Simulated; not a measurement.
# Fermi-contact shifts in LiCoPO4

Aim: the shifts that the unpaired electrons of Co give to the NMR lines of 7Li, 31P and 17O in LiCoPO4 at 340 K.

Program: an electronic-structure code. Level of theory: DFT, PBEsol+U, plane-wave PAW, default files (PAW set soft_2), collinear spin, scalar-relativistic. Results are calculated unless marked as measured.

### Step 1. The starting structure

Symmetry: Pna2_1, No. 33, orthorhombic system. The conventional cell has a = 11.042 Å, b = 6.132 Å, c = 5.016 Å, α = 90.00°, β = 90.00°, γ = 90.00°. Co has 4 O at 1.96 to 2.00 Å nearest. P has 4 O at 1.55 to 1.56 Å nearest. Nearest to O lie 1 P at 1.56 Å and 1 Co at 1.99 Å and 1 Li at 2.13 Å. Nearest to O lie 1 P at 1.56 Å and 1 Co at 2.00 Å and 1 Li at 2.01 Å. Nearest to O lie 1 P at 1.55 Å and 1 Co at 1.97 Å and 1 Li at 1.98 Å. O has 1 P at 1.56 Å and 1 Co at 1.96 Å and 1 Li at 2.04 Å nearest. Farther neighbours and most contacts between anions are not listed.

The cell is a computed entry of the Materials Project; it need not be the form that is stable at ambient conditions. The atoms were relaxed beforehand at this level of theory at fixed cell, with all moments parallel.

### Step 2. Saturated spin state

With all Co moments parallel, the spin density at each nucleus is that of the fully magnetised paramagnet. A Hubbard U holds the open shell closer to the ion than the plain functional does, which changes how much spin reaches the ligands.

Input file input.yaml:

```yaml
crystal:
  lattice:
    - [11.04183, 0.0, 0.0]
    - [0.0, 6.132135, 0.0]
    - [0.0, 0.0, 5.016278]
  atoms:
    - { symbol: Co, position: [0.6641342513, 0.9661793701, 0.9932115722], spin: 3.0 }
    - { symbol: Co, position: [0.3358657487, 0.0338206299, 0.4932115722], spin: 3.0 }
    - { symbol: Co, position: [0.8358657487, 0.4661793701, 0.4932115722], spin: 3.0 }
    - { symbol: Co, position: [0.1641342513, 0.5338206299, 0.9932115722], spin: 3.0 }
    - { symbol: P, position: [0.0893144251, 0.2723227291, 0.4962980374] }
    - { symbol: P, position: [0.9106855749, 0.7276772709, 0.9962980374] }
    - { symbol: P, position: [0.4106855749, 0.7723227291, 0.9962980374] }
    - { symbol: P, position: [0.5893144251, 0.2276772709, 0.4962980374] }
    - { symbol: O, position: [0.8527217195, 0.5158755512, 0.8825235462] }
    - { symbol: O, position: [0.5415652553, 0.7421489576, 0.8863154794] }
    - { symbol: O, position: [0.5855058311, 0.2092235142, 0.8045633108] }
    - { symbol: O, position: [0.3373224288, 0.5656290952, 0.9168418366] }
    - { symbol: O, position: [0.6626775712, 0.4343709048, 0.4168418366] }
    - { symbol: O, position: [0.8373224288, 0.9343709048, 0.9168418366] }
    - { symbol: O, position: [0.6472782805, 0.0158755512, 0.3825235462] }
    - { symbol: O, position: [0.0855058311, 0.2907764858, 0.8045633108] }
    - { symbol: O, position: [0.9584347447, 0.2421489576, 0.3863154794] }
    - { symbol: O, position: [0.4584347447, 0.2578510424, 0.3863154794] }
    - { symbol: O, position: [0.9144941689, 0.7092235142, 0.3045633108] }
    - { symbol: O, position: [0.1472782805, 0.4841244488, 0.3825235462] }
    - { symbol: O, position: [0.4144941689, 0.7907764858, 0.3045633108] }
    - { symbol: O, position: [0.0415652553, 0.7578510424, 0.8863154794] }
    - { symbol: O, position: [0.3527217195, 0.9841244488, 0.8825235462] }
    - { symbol: O, position: [0.1626775712, 0.0656290952, 0.4168418366] }
    - { symbol: Li, position: [0.0665271097, 0.7875506883, 0.4911372174] }
    - { symbol: Li, position: [0.4334728903, 0.2875506883, 0.9911372174] }
    - { symbol: Li, position: [0.9334728903, 0.2124493117, 0.9911372174] }
    - { symbol: Li, position: [0.5665271097, 0.7124493117, 0.4911372174] }
magnetization:
  spin_polarized: true
kpoints:
  mp_grid: { grid: [3, 4, 5] }
scf:
  lower_state_search: "off"
  occupations: { method: fermi_dirac, width: 0.02 }
hamiltonian:
  xc: pbesol
  hubbard: [{ species: Co, l: d, u_eff: 3.3 }]
output:
  efg:
    contact_densities: true
    quadrupole_moments_barn: { Co: 0.42, O: -0.02558, Li: -0.0401 }
  forces: false
  write_density: true
  write_potential: true
  elf: true
  volumetric_format: npy
```

Launch:

```console
> dft run input.yaml --threads 8 --pin off --max-ram 16384MiB --backend cpu --events-out ev --progress --plain --runs-dir out
```

Numbers of over 12 decimals in the logs are rounded to 6 here.

Output:

```text
[a pick of lines, long numbers rounded; other set-up, energy and force rows are left out]
Functional definition: PBEsol
Crystal: 28 atoms, lattice volume = 339.652 Å³
Basis set: ecut = 420 eV, 6641 PW (Γ)
Symmetry: 4 space group operations
Magnetic group: BNS 33.144 (UNI 242), of the structure as read, at distance tolerance 7.0e-5 Å
k-points: 18 of 60 (time reversal used)
Functional: x = pbesol(κ = 0.804, μ = 0.123457), c = pbesol(β = 0.046)
SCF iter   1: F=—  HF=-33177.656836 eV  |F-HF|=—  |Δ(HF+E_count)|=         —  Δρ=3.51e-1 (↑8.13e-2 ↓3.51e-1)  dr2=5.41e2  dr2_m=6.15e1  M=1.741 μB ∫|m|=1.798 μB  β_m=0.30  ethr=3.10e-3  ⟨swp⟩=7.0  Hψ=21209  notcnv=0  defer=107
preconditioner: auto → Kerker (q_TF=auto, 2.489 Å⁻¹)  [metal: Δε(μ)=0.005 eV  Ē_g=15.093 eV  σ=0.020 eV  W_gap=0.06  n_scr=86 (ndim 8)  ℏωp=25.2 eV  f_vac=0.035  D(μ)=32.77/eV (n_scr^D=420)]
SCF iter   2: F=—  HF=-33128.916076 eV  |F-HF|=—  |Δ(HF+E_count)|=    4.87e1  Δρ=7.77e-2 (↑7.50e-2 ↓7.77e-2)  dr2=3.62e1  dr2_m=1.46e0  M=12.000 μB ∫|m|=12.055 μB  β_m=0.30  ethr=3.10e-3  ⟨swp⟩=4.0  Hψ=11298  notcnv=0  defer=833
preconditioner: auto → Resta (q_TF=auto, 2.489 Å⁻¹)  ε∞=4.0  [insulator: Δε(μ)=0.091 eV  Ē_g=14.533 eV  σ=0.020 eV  W_gap=0.75  n_scr=86 (ndim 8)  ℏωp=25.2 eV  f_vac=0.029  D(μ)=2.27/eV (n_scr^D=4)  ε∞_Penn≈4.0]
SCF iter   3: F=—  HF=-33123.150982 eV  |F-HF|=—  |Δ(HF+E_count)|=    5.77e0  Δρ=4.26e-2 (↑3.62e-2 ↓4.26e-2)  dr2=9.26e0  dr2_m=7.56e-1  M=12.000 μB ∫|m|=12.039 μB  β_m=0.30  ethr=3.10e-3  ⟨swp⟩=2.6  Hψ=9549  notcnv=0  defer=849
SCF iter   4: F=—  HF=-33123.514697 eV  |F-HF|=—  |Δ(HF+E_count)|=   3.64e-1  Δρ=2.69e-2 (↑1.95e-2 ↓2.69e-2)  dr2=3.24e0  dr2_m=3.48e-1  M=12.000 μB ∫|m|=12.036 μB  β_m=0.50  ethr=3.10e-3  ⟨swp⟩=3.0  Hψ=8505  notcnv=0  defer=919
SCF iter   5: F=—  HF=-33125.781766 eV  |F-HF|=—  |Δ(HF+E_count)|=    2.27e0  Δρ=1.82e-2 (↑1.08e-2 ↓1.82e-2)  dr2=1.46e0  dr2_m=7.12e-2  M=12.000 μB ∫|m|=12.057 μB  β_m=0.53  ethr=1.65e-3  ⟨swp⟩=3.6  Hψ=8049  notcnv=0  defer=912
SCF iter   6: F=—  HF=-33126.123402 eV  |F-HF|=—  |Δ(HF+E_count)|=   3.42e-1  Δρ=6.69e-3 (↑2.04e-3 ↓6.69e-3)  dr2=1.93e-1  dr2_m=3.27e-2  M=12.000 μB ∫|m|=12.058 μB  β_m=0.76  ethr=7.47e-4  ⟨swp⟩=2.9  Hψ=8624  notcnv=0  defer=914
SCF iter   7: F=—  HF=-33126.157093 eV  |F-HF|=—  |Δ(HF+E_count)|=   3.37e-2  Δρ=2.41e-3 (↑2.27e-3 ↓2.41e-3)  dr2=3.66e-2  dr2_m=2.11e-3  M=12.000 μB ∫|m|=12.056 μB  β_m=0.68  ethr=9.86e-5  ⟨swp⟩=3.6  Hψ=8078  notcnv=0  defer=914
SCF iter   8: F=—  HF=-33126.154772 eV  |F-HF|=—  |Δ(HF+E_count)|=   2.32e-3  Δρ=1.43e-3 (↑6.29e-4 ↓1.43e-3)  dr2=6.30e-3  dr2_m=1.18e-3  M=12.000 μB ∫|m|=12.055 μB  β_m=0.84  ethr=1.87e-5  ⟨swp⟩=3.1  Hψ=7891  notcnv=0  defer=914
SCF iter   9: F=—  HF=-33126.163260 eV  |F-HF|=—  |Δ(HF+E_count)|=   8.49e-3  Δρ=4.44e-4 (↑2.51e-4 ↓4.44e-4)  dr2=6.83e-4  dr2_m=1.09e-4  M=12.000 μB ∫|m|=12.055 μB  β_m=0.92  ethr=3.22e-6  ⟨swp⟩=2.9  Hψ=8124  notcnv=0  defer=914
SCF iter  10: F=—  HF=-33126.163752 eV  |F-HF|=—  |Δ(HF+E_count)|=   4.91e-4  Δρ=2.76e-4 (↑1.79e-4 ↓2.76e-4)  dr2=3.46e-4  dr2_m=3.34e-5  M=12.000 μB ∫|m|=12.055 μB  β_m=0.90  ethr=3.48e-7  ⟨swp⟩=2.5  Hψ=7263  notcnv=0  defer=914
SCF iter  11: F=—  HF=-33126.163828 eV  |F-HF|=—  |Δ(HF+E_count)|=   7.60e-5  Δρ=1.62e-4 (↑7.63e-5 ↓1.62e-4)  dr2=8.36e-5  dr2_m=1.51e-5  M=12.000 μB ∫|m|=12.055 μB  β_m=0.95  ethr=1.76e-7  ⟨swp⟩=2.1  Hψ=6709  notcnv=0  defer=914
SCF iter  12: F=—  HF=-33126.163679 eV  |F-HF|=—  |Δ(HF+E_count)|=   1.49e-4  Δρ=5.83e-5 (↑2.14e-5 ↓5.83e-5)  dr2=8.09e-6  dr2_m=2.17e-6  M=12.000 μB ∫|m|=12.055 μB  β_m=0.97  ethr=4.27e-8  ⟨swp⟩=2.0  Hψ=7814  notcnv=0  defer=914
SCF iter  13: F=—  HF=-33126.163713 eV  |F-HF|=—  |Δ(HF+E_count)|=   3.43e-5  Δρ=3.85e-5 (↑1.26e-5 ↓3.85e-5)  dr2=2.63e-6  dr2_m=9.68e-7  M=12.000 μB ∫|m|=12.055 μB  β_m=0.99  ethr=4.13e-9  ⟨swp⟩=3.0  Hψ=8012  notcnv=0  defer=914
SCF iter  14: F=—  HF=-33126.163738 eV  |F-HF|=—  |Δ(HF+E_count)|=   2.52e-5  Δρ=3.24e-5 (↑2.11e-5 ↓3.24e-5)  dr2=5.04e-6  dr2_m=4.31e-7  M=12.000 μB ∫|m|=12.055 μB  β_m=0.99  ethr=1.34e-9  ⟨swp⟩=2.8  Hψ=7680  notcnv=0  defer=914
SCF iter  15: F=—  HF=-33126.163748 eV  |F-HF|=—  |Δ(HF+E_count)|=   9.50e-6  Δρ=3.40e-5 (↑2.51e-5 ↓3.40e-5)  dr2=6.99e-6  dr2_m=3.24e-7  M=12.000 μB ∫|m|=12.055 μB  β_m=1.00  ethr=1.34e-9  ⟨swp⟩=3.0  Hψ=8017  notcnv=0  defer=914
SCF iter  16: F=—  HF=-33126.163754 eV  |F-HF|=—  |Δ(HF+E_count)|=   6.60e-6  Δρ=1.75e-5 (↑8.26e-6 ↓1.75e-5)  dr2=9.54e-7  dr2_m=1.82e-7  M=12.000 μB ∫|m|=12.055 μB  β_m=1.00  ethr=1.34e-9  ⟨swp⟩=2.0  Hψ=7448  notcnv=0  defer=914
SCF iter  17: F=—  HF=-33126.163758 eV  |F-HF|=—  |Δ(HF+E_count)|=   4.14e-6  Δρ=1.09e-5 (↑7.37e-6 ↓1.09e-5)  dr2=4.63e-7  dr2_m=5.78e-8  M=12.000 μB ∫|m|=12.055 μB  β_m=1.00  ethr=4.87e-10  ⟨swp⟩=2.7  Hψ=7510  notcnv=0  defer=914
SCF iter  18: F=—  HF=-33126.163759 eV  |F-HF|=—  |Δ(HF+E_count)|=   1.14e-6  Δρ=6.25e-6 (↑4.89e-6 ↓6.25e-6)  dr2=2.87e-7  dr2_m=6.13e-9  M=12.000 μB ∫|m|=12.055 μB  β_m=0.87  ethr=2.36e-10  ⟨swp⟩=2.8  Hψ=7824  notcnv=0  defer=914
SCF iter  19: F=-33126.163759 eV  HF=-33126.163759 eV  |F-HF|=1.45e-8  |Δ(HF+E_count)|=   7.28e-9  Δρ=1.81e-6 (↑1.29e-6 ↓1.81e-6)  dr2=2.19e-8  dr2_m=1.53e-9  M=12.000 μB ∫|m|=12.055 μB  ethr=5.10e-11  ⟨swp⟩=13.7  Hψ=27344  notcnv=0
[...]
electrostatic potential = -619.422216 V   contact ρ = 2142.514840 e/Å³   contact ρ_s (e/Å³): all electrons +0.405959, valence +0.480013
  atom  11  O  V_zz =    +8.943258   η = 0.5908   by run symmetry: allowed   C_q = -5.5316 MHz
            electrostatic potential = -619.524525 V   contact ρ = 2142.299401 e/Å³   contact ρ_s (e/Å³): all electrons +0.400391, valence +0.482253
  atom  12  O  V_zz =    +8.907546   η = 0.6118   by run symmetry: allowed   C_q = -5.5095 MHz
            electrostatic potential = -619.338665 V   contact ρ = 2142.265385 e/Å³   contact ρ_s (e/Å³): all electrons +0.323469, valence +0.394685
  atom  13  O  V_zz =    +8.907546   η = 0.6118   by run symmetry: allowed   C_q = -5.5095 MHz
            electrostatic potential = -619.338665 V   contact ρ = 2142.265385 e/Å³   contact ρ_s (e/Å³): all electrons +0.323469, valence +0.394685
  atom  14  O  V_zz =    +8.907546   η = 0.6118   by run symmetry: allowed   C_q = -5.5095 MHz
            electrostatic potential = -619.338665 V   contact ρ = 2142.265385 e/Å³   contact ρ_s (e/Å³): all electrons +0.323469, valence +0.394685
  atom  15  O  V_zz =    +8.810031   η = 0.5704   by run symmetry: allowed   C_q = -5.4492 MHz
            electrostatic potential = -619.415221 V   contact ρ = 2142.566745 e/Å³   contact ρ_s (e/Å³): all electrons +0.397790, valence +0.472375
  atom  16  O  V_zz =    +8.943258   η = 0.5908   by run symmetry: allowed   C_q = -5.5316 MHz
            electrostatic potential = -619.524525 V   contact ρ = 2142.299401 e/Å³   contact ρ_s (e/Å³): all electrons +0.400391, valence +0.482253
  atom  17  O  V_zz =    +8.815608   η = 0.5217   by run symmetry: allowed   C_q = -5.4526 MHz
            electrostatic potential = -619.422216 V   contact ρ = 2142.514840 e/Å³   contact ρ_s (e/Å³): all electrons +0.405959, valence +0.480013
  atom  18  O  V_zz =    +8.815608   η = 0.5217   by run symmetry: allowed   C_q = -5.4526 MHz
            electrostatic potential = -619.422216 V   contact ρ = 2142.514840 e/Å³   contact ρ_s (e/Å³): all electrons +0.405959, valence +0.480013
  atom  19  O  V_zz =    +8.943258   η = 0.5908   by run symmetry: allowed   C_q = -5.5316 MHz
            electrostatic potential = -619.524525 V   contact ρ = 2142.299401 e/Å³   contact ρ_s (e/Å³): all electrons +0.400391, valence +0.482253
  atom  20  O  V_zz =    +8.810031   η = 0.5704   by run symmetry: allowed   C_q = -5.4492 MHz
            electrostatic potential = -619.415221 V   contact ρ = 2142.566745 e/Å³   contact ρ_s (e/Å³): all electrons +0.397790, valence +0.472375
  atom  21  O  V_zz =    +8.943258   η = 0.5908   by run symmetry: allowed   C_q = -5.5316 MHz
            electrostatic potential = -619.524525 V   contact ρ = 2142.299401 e/Å³   contact ρ_s (e/Å³): all electrons +0.400391, valence +0.482253
  atom  22  O  V_zz =    +8.815608   η = 0.5217   by run symmetry: allowed   C_q = -5.4526 MHz
            electrostatic potential = -619.422216 V   contact ρ = 2142.514840 e/Å³   contact ρ_s (e/Å³): all electrons +0.405959, valence +0.480013
  atom  23  O  V_zz =    +8.810031   η = 0.5704   by run symmetry: allowed   C_q = -5.4492 MHz
            electrostatic potential = -619.415221 V   contact ρ = 2142.566745 e/Å³   contact ρ_s (e/Å³): all electrons +0.397790, valence +0.472375
  atom  24  O  V_zz =    +8.907546   η = 0.6118   by run symmetry: allowed   C_q = -5.5095 MHz
            electrostatic potential = -619.338665 V   contact ρ = 2142.265385 e/Å³   contact ρ_s (e/Å³): all electrons +0.323469, valence +0.394685
  atom  25  Li V_zz =    +0.103051   η = 0.9477   by run symmetry: allowed   C_q = -0.0999 MHz
            electrostatic potential = -167.735422 V   contact ρ = 92.945114 e/Å³   contact ρ_s (e/Å³): all electrons +0.001119, valence +0.001101
  atom  26  Li V_zz =    +0.103051   η = 0.9477   by run symmetry: allowed   C_q = -0.0999 MHz
            electrostatic potential = -167.735422 V   contact ρ = 92.945114 e/Å³   contact ρ_s (e/Å³): all electrons +0.001119, valence +0.001101
  atom  27  Li V_zz =    +0.103051   η = 0.9477   by run symmetry: allowed   C_q = -0.0999 MHz
            electrostatic potential = -167.735422 V   contact ρ = 92.945114 e/Å³   contact ρ_s (e/Å³): all electrons +0.001119, valence +0.001101
  atom  28  Li V_zz =    +0.103051   η = 0.9477   by run symmetry: allowed   C_q = -0.0999 MHz
            electrostatic potential = -167.735422 V   contact ρ = 92.945114 e/Å³   contact ρ_s (e/Å³): all electrons +0.001119, valence +0.001101
--- Band table (eV; the first three rows and the last of 36) ---
  k-point 0 ↑: bands = ["-91.0466", "-91.0466", "-91.0466", "-91.0466", "-54.6785", "-54.6785", "-54.6785", "-54.6785", "-54.4001", "-54.4000", "-54.4000", "-54.4000", "-54.3058", "-54.3058", "-54.3057", "-54.3057", "-38.3037", "-38.3037", "-38.3033", "-38.3033", "-16.3252", "-16.2504", "-16.1240", "-16.0899", "-13.8609", "-13.8093", "-13.8027", "-13.7628", "-13.7411", "-13.7030", "-13.6872", "-13.6664", "-13.6404",  [...]
  k-point 1 ↑: bands = ["-91.0466", "-91.0466", "-91.0466", "-91.0466", "-54.6785", "-54.6785", "-54.6785", "-54.6785", "-54.4001", "-54.4000", "-54.4000", "-54.4000", "-54.3058", "-54.3058", "-54.3058", "-54.3057", "-38.3037", "-38.3037", "-38.3034", "-38.3034", "-16.2906", "-16.2241", "-16.1200", "-16.0975", "-13.8563", "-13.8133", "-13.8010", "-13.7669", "-13.7503", "-13.7200", "-13.6746", "-13.6658", "-13.6596",  [...]
  k-point 2 ↑: bands = ["-91.0466", "-91.0466", "-91.0466", "-91.0466", "-54.6785", "-54.6785", "-54.6785", "-54.6785", "-54.4000", "-54.4000", "-54.4000", "-54.4000", "-54.3058", "-54.3058", "-54.3058", "-54.3058", "-38.3036", "-38.3036", "-38.3035", "-38.3035", "-16.2096", "-16.1673", "-16.1341", "-16.1264", "-13.8502", "-13.8395", "-13.7926", "-13.7798", "-13.7386", "-13.7233", "-13.7019", "-13.6828", "-13.6586",  [...]
  k-point 17 ↓: bands = ["-87.9040", "-87.9040", "-87.9040", "-87.9040", "-51.4592", "-51.4592", "-51.4592", "-51.4592", "-51.3726", "-51.3726", "-51.3726", "-51.3726", "-51.3128", "-51.3128", "-51.3127", "-51.3127", "-38.3031", "-38.3031", "-38.3031", "-38.3030", "-16.0906", "-16.0905", "-16.0499", "-16.0497", "-13.7349", "-13.7348", "-13.6996", "-13.6868", "-13.6336", "-13.6060", "-13.5781", "-13.5743", "-13.5585", [...]
Occupation matrices written to <dir>
[key lines of the parts left out:]
SCF converged after 19 iterations
Magnetization: 12.0000 μB (104.0000 up, 92.0000 down)
Free energy (F): -33126.163759 eV
Fermi energy:    6.012572 eV
```

Run time: 42 s. Hardware: 8 threads of Intel Xeon Platinum 8488C (Sapphire Rapids), shared host; peak memory 2.8 GiB; 5.2 min of CPU time.

The cell holds 12.00 μB on 4 Co, so S = 1.50. The contact field is B = (2μ₀/3) μB ρ_s, 7.769 T for 1 e/Å³, and A_iso = γB/(2πS) sums over all ions. The valence part leaves out the polarisation of the shells that the files keep in the core (H has none; for Li and Na most or all inner electrons count as valence):

| site | atom | atoms in cell | links to Co | field (T) | valence part (T) | A_iso (MHz) |
| --- | --- | --- | --- | --- | --- | --- |
| Li | 25 | 4 | 4 Co through links of 99 to 104° (2) and 109 to 113° (2) | 0.00870 | 0.00855 | 0.0959 |
| P | 5 | 4 | 4 Co through links of 117 to 123° (4) | 1.64 | 1.62 | 18.9 |
| O(1) | 9 | 4 | bonded to 1 Co at 1.99 Å | 3.09 | 3.67 | -11.9 |
| O(2) | 10 | 4 | bonded to 1 Co at 2.00 Å | 3.15 | 3.73 | -12.1 |
| O(3) | 11 | 4 | bonded to 1 Co at 1.97 Å | 3.11 | 3.75 | -12.0 |
| O(4) | 12 | 4 | bonded to 1 Co at 1.96 Å | 2.51 | 3.07 | -9.67 |

Spin density in the ab plane at fractional z = 0.491, with atoms of Co and P and Li within 0.2 Å of it.

Ten even steps from '_' (0.00 × 1e0 e/Å³) to '@' (7.18 × 1e0 e/Å³), each cell a mean:
```
____________________..________________________________________
______________________________________________________________
______________________________________________________________
______________________________________________________________
______________________________________________________________
______________________________________________________________
______________________________________________________________
__________________________________________________..::________
________________________________________________..**%%::______
__________________________________________________==**..______
______________________________________________________________
______________________________________________________________
______________________________________________________________
______________________________________________________________
______________________________________________________________
__________________::**--______________________________________
__________________::@@++..____________________________________
```
Columns run along a (11.0 Å), rows up along b (6.1 Å). Atoms in or near the plane, at fractional coordinates: Co at (0.34, 0.03), Co at (0.84, 0.47), P at (0.09, 0.27), P at (0.59, 0.23), Li at (0.07, 0.79), Li at (0.57, 0.71).

[end of part 1 of 2]

[Logs are printed without paths, hosts, clocks, repeated set-up lines and the standing remarks that a program may print on its own settings, such as how far it seeks lower states.]

[Hosts, paths, dates, database ids (printed as entryN), source tags and the programs' standing remarks are cut or masked in the printed files.]
